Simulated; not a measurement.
## ZnAs2 (P2_1/c): the gap up the ladder of methods

Wanted: a ladder of band gaps for ZnAs2 (P2_1/c), from density functionals to G0W0.

Method: density functionals, hybrids and G0W0, plane waves, PAW.

**Experimental background.**

- Gap 1.052 eV: direct gap from exciton series; exciton optical spectroscopy; bulk crystal (pure crystal, value quoted from earlier work) (quoted in “Excitons and Excitonic Molecules in Mixed Zn(P1-xAsx)2 Crystals”, 2001, arxiv:cond-mat/0103388).

- Gap 1.0384 eV: lowest-energy free exciton peak of the direct-gap bulk crystal (optical gap); optical exciton spectroscopy; bulk crystal (quoted in “Optical Properties and Structure of Most Stable Subnanometer (ZnAs2)n Clusters”, 2005, arxiv:cond-mat/0506679).

This is a report of a sequence of runs, with most program output left out.

In doubt: masses and optical values from hybrid runs of this build are listed as unsure (steps 7, 8), which bears on the screening that GW takes from such a start.

**1. Starting point**

It takes space group P2_1/c (No. 14, monoclinic). Conventional cell: a = 9.287 Å, b = 7.691 Å, c = 8.010 Å, α = 90.00°, β = 102.28°, γ = 90.00°. Nearest to Zn lie 4 As at 2.46 to 2.53 Å. Nearest to Zn lie 4 As at 2.42 to 2.50 Å. Nearest to As lie 2 As at 2.41 to 2.42 Å and 2 Zn at 2.45 to 2.50 Å. Nearest to As lie 2 As at 2.42 to 2.45 Å and 2 Zn at 2.46 to 2.51 Å. As has 2 As at 2.41 Å and 2 Zn at 2.42 to 2.43 Å nearest. As has 2 As at 2.41 to 2.45 Å and 2 Zn at 2.50 to 2.53 Å nearest. Farther neighbours are not listed.

The cell and positions come from the Crystallography Open Database and are kept as given unless a step says otherwise. The default PAW set here is soft_2. Its files were made with PBE.

**2. r2SCAN on the 4×4×4 mesh**

Levels along a band path and on the mesh show where this functional puts the band edges.

This step: DFT, r2SCAN, plane waves, PAW.

Input file input.yaml:

```yaml
crystal:
  lattice:
    - [9.287, 0.0, 0.0]
    - [0.0, 7.691, 0.0]
    - [-1.7036414537, 0.0, 7.8267302111]
  atoms:
    - { symbol: Zn, position: [0.3925, 0.0963, 0.2207] }
    - { symbol: Zn, position: [0.6075, 0.5963, 0.2793] }
    - { symbol: Zn, position: [0.6075, 0.9037, 0.7793] }
    - { symbol: Zn, position: [0.3925, 0.4037, 0.7207] }
    - { symbol: Zn, position: [0.0809, 0.7479, 0.3957] }
    - { symbol: Zn, position: [0.9191, 0.2479, 0.1043] }
    - { symbol: Zn, position: [0.9191, 0.2521, 0.6043] }
    - { symbol: Zn, position: [0.0809, 0.7521, 0.8957] }
    - { symbol: As, position: [0.2414, 0.4918, 0.4368] }
    - { symbol: As, position: [0.7586, 0.9918, 0.0632] }
    - { symbol: As, position: [0.7586, 0.5082, 0.5632] }
    - { symbol: As, position: [0.2414, 0.0082, 0.9368] }
    - { symbol: As, position: [0.3803, 0.4224, 0.2226] }
    - { symbol: As, position: [0.6197, 0.9224, 0.2774] }
    - { symbol: As, position: [0.6197, 0.5776, 0.7774] }
    - { symbol: As, position: [0.3803, 0.0776, 0.7226] }
    - { symbol: As, position: [0.0691, 0.2532, 0.3919] }
    - { symbol: As, position: [0.9309, 0.7532, 0.1081] }
    - { symbol: As, position: [0.9309, 0.7468, 0.6081] }
    - { symbol: As, position: [0.0691, 0.2468, 0.8919] }
    - { symbol: As, position: [0.2401, 0.013, 0.4345] }
    - { symbol: As, position: [0.7599, 0.513, 0.0655] }
    - { symbol: As, position: [0.7599, 0.987, 0.5655] }
    - { symbol: As, position: [0.2401, 0.487, 0.9345] }
kpoints:
  mp_grid: { grid: [4, 4, 4] }
  band_path:
    path:
      - [0.0, 0.0, 0.0]
      - [0.0, 0.5, 0.0]
      - [0.0, 0.5, 0.5]
      - [0.0, 0.0, 0.5]
      - [0.0, 0.0, 0.0]
      - [-0.5, 0.0, 0.5]
      - [-0.5, 0.5, 0.5]
      - [0.0, 0.5, 0.0]
      - [-0.5, 0.5, 0.0]
      - [-0.5, 0.0, 0.0]
      - [0.0, 0.0, 0.0]
    npoints: 10
hamiltonian:
  xc: r2scan
scf:
  occupations: { method: fermi_dirac, width: 0.02 }
  n_extra_bands: 12
output:
  eigenvalues: true
```

Started as:

```bash
$ dft run input.yaml --threads 32 --pin off --max-ram 129024MiB --backend cuda --events-out ev --progress --plain --runs-dir out --devices 1 --max-vram 157GiB  # rebuilt from the run's record
```

Elapsed: 5.2 s, on 1 × NVIDIA GB200 with 32 threads of Arm Neoverse V2, shared host; peak memory 1.9 GiB.

Numbers from this step:

```
filled bands         : 168
gap                  : 0.4954 eV
valence top at       : Γ
conduction bottom at : Γ
least direct gap     : 0.4954 eV
```

Over mesh and path the gap is 0.495 eV, direct, at k = Γ.

**3. r2SCAN+SOC on the 4×4×4 mesh**

This run has two-component orbitals with spin-orbit coupling.

This step: DFT, r2SCAN with spin-orbit coupling, plane waves, PAW.

input.yaml, as its differences from that of step 2:

```diff
@@ -38,10 +38,7 @@
       - [0.0, 0.0, 0.5]
-      - [0.0, 0.0, 0.0]
       - [-0.5, 0.0, 0.5]
       - [-0.5, 0.5, 0.5]
-      - [0.0, 0.5, 0.0]
       - [-0.5, 0.5, 0.0]
       - [-0.5, 0.0, 0.0]
-      - [0.0, 0.0, 0.0]
-    npoints: 10
+    npoints: 1
 hamiltonian:
@@ -50,3 +47,6 @@
   occupations: { method: fermi_dirac, width: 0.02 }
-  n_extra_bands: 12
+  n_extra_bands: 24
+magnetization:
+  noncollinear: true
+  spin_orbit: true
 output:
```

Elapsed: 13 s, on 1 × NVIDIA GB200 with 32 threads; peak memory 5.2 GiB; 2.7 min of CPU time.

Numbers from this step:

```yaml
gap: 0.4841 eV
valence_top_at: Γ
conduction_bottom_at: Γ
least_direct_gap: 0.4841 eV
```

Over mesh and listed points the gap is 0.484 eV, direct, at k = Γ. r2SCAN+SOC against r2SCAN: 0.484 − 0.495 = −0.011 eV, with the same mesh, set of files (read in its fully relativistic form for the spin-orbit run) and cutoff, and both edges at the same k points. The spin-orbit run sees mesh and listed points alone, so its gap is an upper bound: the coupling can move an edge off these points, and the change over the zone, its sign included where it is small, is not known.

**4. HSE06 on the 2×2×2 mesh**

HSE06 mixes in a quarter of exact exchange at short range.

This step: DFT, HSE06, plane waves, PAW.

input.yaml, as its differences from that of step 3:

```diff
@@ -31,3 +31,3 @@
 kpoints:
-  mp_grid: { grid: [4, 4, 4] }
+  mp_grid: { grid: [2, 2, 2] }
   band_path:
@@ -44,9 +44,6 @@
 hamiltonian:
-  xc: r2scan
+  xc: hse06
 scf:
-  occupations: { method: fermi_dirac, width: 0.02 }
-  n_extra_bands: 24
-magnetization:
-  noncollinear: true
-  spin_orbit: true
+  occupations: { method: fixed }
+  n_extra_bands: 12
 output:
```

It took 20 s on 1 × NVIDIA GB200 with 32 threads; peak memory 3.2 GiB.

Numbers from this step:

```yaml
gap: 0.9297 eV
valence_top_at: Γ
conduction_bottom_at: Γ
least_direct_gap: 0.9297 eV
exact_exchange_fraction: 0.25
```

Over mesh and listed points the gap is 0.930 eV, direct, at k = Γ. HSE06 against r2SCAN: 0.930 − 0.495 = +0.435 eV. The runs also differ in mesh (4×4×4 and 2×2×2) and plane-wave cutoff (500 eV and 420 eV), so how much of this comes from the functional alone is not known.

**5. HSE06+SOC on the 2×2×2 mesh**

This step: DFT, HSE06 with spin-orbit coupling, plane waves, PAW.

input.yaml, as its differences from that of step 4:

```diff
@@ -46,4 +46,7 @@
 scf:
-  occupations: { method: fixed }
-  n_extra_bands: 12
+  occupations: { method: fermi_dirac, width: 0.02 }
+  n_extra_bands: 24
+magnetization:
+  noncollinear: true
+  spin_orbit: true
 output:
```

It took 98 s on 1 × NVIDIA GB200 with 32 threads; peak memory 9 GiB.

This step gave:

- gap: 0.9115 eV
- valence top at: Γ
- conduction bottom at: Γ
- least direct gap: 0.9115 eV
- exact-exchange fraction: 0.25

Over mesh and listed points the gap is 0.911 eV, direct, at k = Γ. HSE06+SOC against HSE06: 0.911 − 0.930 = −0.019 eV, with the same mesh, set of files (read in its fully relativistic form for the spin-orbit run) and cutoff, and both edges at the same k points. The spin-orbit run sees mesh and listed points alone, so its gap is an upper bound: the coupling can move an edge off these points, and the change over the zone, its sign included where it is small, is not known.

**6. G0W0@r2SCAN, 2×2×2 mesh, 5321 empty bands, screening to 260 eV, hard PAW files**

G0W0 replaces the xc potential by a self-energy built once from the orbitals of the start. Levels are corrected in the window of bands that the input names, at points of the mesh.

This step: G0W0 on r2SCAN, plane waves, PAW.

input.yaml, as its differences from that of step 5:

```diff
@@ -32,22 +32,12 @@
   mp_grid: { grid: [2, 2, 2] }
-  band_path:
-    path:
-      - [0.0, 0.0, 0.0]
-      - [0.0, 0.5, 0.0]
-      - [0.0, 0.5, 0.5]
-      - [0.0, 0.0, 0.5]
-      - [-0.5, 0.0, 0.5]
-      - [-0.5, 0.5, 0.5]
-      - [-0.5, 0.5, 0.0]
-      - [-0.5, 0.0, 0.0]
-    npoints: 1
 hamiltonian:
-  xc: hse06
+  xc: r2scan
+  pseudopotentials: { kind: paw, source: dft }
 scf:
-  occupations: { method: fermi_dirac, width: 0.02 }
-  n_extra_bands: 24
-magnetization:
-  noncollinear: true
-  spin_orbit: true
-output:
-  eigenvalues: true
+  occupations: { method: fixed }
+gw:
+  n_empty_bands: 5321
+  ecut_chi: 260.0
+  qp_bands: [v4, c4]
+  qp_kpoints: band_edges
+  screening: { model: contour_deformation }
```

Run time: 11 min. Hardware: 1 × NVIDIA GB200 with 32 threads; peak memory 54 GiB; 18 min of CPU time.

This step gave:

```yaml
bands_summed: 5521
rpa_eps_infinity_on_this_mesh_eigenvalues: 12.86, 14.10, 35.46
plane_waves_in_the_screening_matrix: 5331
g0w0_gap_over_the_corrected_points: 0.8610 eV
k_of_the_valence_top: 0, 0, 0
k_of_the_conduction_bottom: 0, 0, 0
starting_gap_on_the_mesh: 0.4947 eV
z_at_the_valence_top: 0.7451
z_at_the_conduction_bottom: 0.7554
least_direct_g0w0_gap_over_the_corrected_points: 0.8610 eV
```

Over all 8 irreducible mesh points the G0W0 gap is 0.861 eV, direct, at k = Γ. The r2SCAN gap of this run on the mesh is 0.495 eV. The two states that bound the G0W0 gap lie that far apart at the start, so the correction of the gap is 0.861 − 0.495 = +0.366 eV. The program marks 32 of the 64 corrected levels as in doubt (Σc rises), among them the valence top.

**7. G0W0@HSE06, 2×2×2 mesh, 1464 empty bands, screening to 110 eV, hard PAW files**

This step: G0W0 on HSE06, plane waves, PAW.

input.yaml, as its differences from that of step 6:

```diff
@@ -33,3 +33,3 @@
 hamiltonian:
-  xc: r2scan
+  xc: hse06
   pseudopotentials: { kind: paw, source: dft }
@@ -38,4 +38,4 @@
 gw:
-  n_empty_bands: 5321
-  ecut_chi: 260.0
+  n_empty_bands: 1464
+  ecut_chi: 110.0
   qp_bands: [v4, c4]
```

Run time: 6.4 min. Hardware: 1 × NVIDIA GB200 with 32 threads; peak memory 13 GiB; 26 min of CPU time.

This step gave:

| Item | Value |
| --- | --- |
| bands summed | 1664 |
| RPA ε∞ on this mesh (eigenvalues) | 9.990, 10.06, 15.29 |
| plane waves in the screening matrix | 1481 |
| G0W0 gap over the corrected points | 1.095 eV |
| k of the valence top | 0, 0, 0 |
| k of the conduction bottom | 0, 0, 0 |
| starting gap on the mesh | 0.9319 eV |
| Z at the valence top | 0.7789 |
| Z at the conduction bottom | 0.7891 |
| least direct G0W0 gap over the corrected points | 1.095 eV |

Over all 8 irreducible mesh points the G0W0 gap is 1.095 eV, direct, at k = Γ. The HSE06 gap of this run on the mesh is 0.932 eV. The two states that bound the G0W0 gap lie that far apart at the start, so the correction of the gap is 1.095 − 0.932 = +0.163 eV. G0W0@HSE06 against G0W0@r2SCAN with 1664 bands (a further run, in the table below): 1.095 − 0.889 = +0.206 eV, with the same mesh, files and cutoffs, and both edges at the same k points.

**8. G0W0@PBE0, 2×2×2 mesh, 1464 empty bands, screening to 110 eV, hard PAW files**

This step: G0W0 on PBE0, plane waves, PAW.

input.yaml, as its differences from that of step 7:

```diff
@@ -33,3 +33,3 @@
 hamiltonian:
-  xc: hse06
+  xc: pbe0
   pseudopotentials: { kind: paw, source: dft }
```

It took 6.4 min on 1 × NVIDIA GB200 with 32 threads; peak memory 13 GiB; 27 min of CPU time.

Numbers from this step:

* bands summed: 1664
* RPA ε∞ on this mesh (eigenvalues): 8.181, 8.316, 10.93
* plane waves in the screening matrix: 1481
* G0W0 gap over the corrected points: 1.276 eV
* k of the valence top: 0, 0, 0
* k of the conduction bottom: 0, 0, 0
* starting gap on the mesh: 1.585 eV
* Z at the valence top: 0.7988
* Z at the conduction bottom: 0.8087
* least direct G0W0 gap over the corrected points: 1.276 eV

Over all 8 irreducible mesh points the G0W0 gap is 1.276 eV, direct, at k = Γ. The PBE0 gap of this run on the mesh is 1.585 eV. The two states that bound the G0W0 gap lie that far apart at the start, so the correction of the gap is 1.276 − 1.585 = −0.309 eV. G0W0@PBE0 against G0W0@HSE06 with 1664 bands: 1.276 − 1.095 = +0.181 eV, with the same mesh, files and cutoffs, and both edges at the same k points. The program's warnings for this run: coarse exchange mesh.

(Continued in part 2 of 2.)

[Paths, hosts, dates, memory and timing lines, banners, echoed tables and standing remarks are left out of the program output.]

[Logs are printed without paths, hosts, clocks, repeated set-up lines and the standing remarks that a program may print on its own settings, such as how far it seeks lower states.]

[Runs of the session that timed out or met a known fault of the program may be left out.]

[Cells called generated may have been cut or substituted from an entry of the Crystallography Open Database or the Materials Project.]

[Hosts, paths, dates, database ids (printed as entryN), source tags and the programs' standing remarks are cut or masked in the printed files.]

[Where an RPA ε∞ is given, it is that of the G0W0 mesh and is not shown converged in it. Names of k-points follow the symmetry that the program found, which can be lower than the space group named. Band edges on a path are those of the sampled points; other points can move an edge, and change direct to indirect where valleys lie close.]

[Hybrid gaps are those of their k-mesh and are not shown converged in it.]
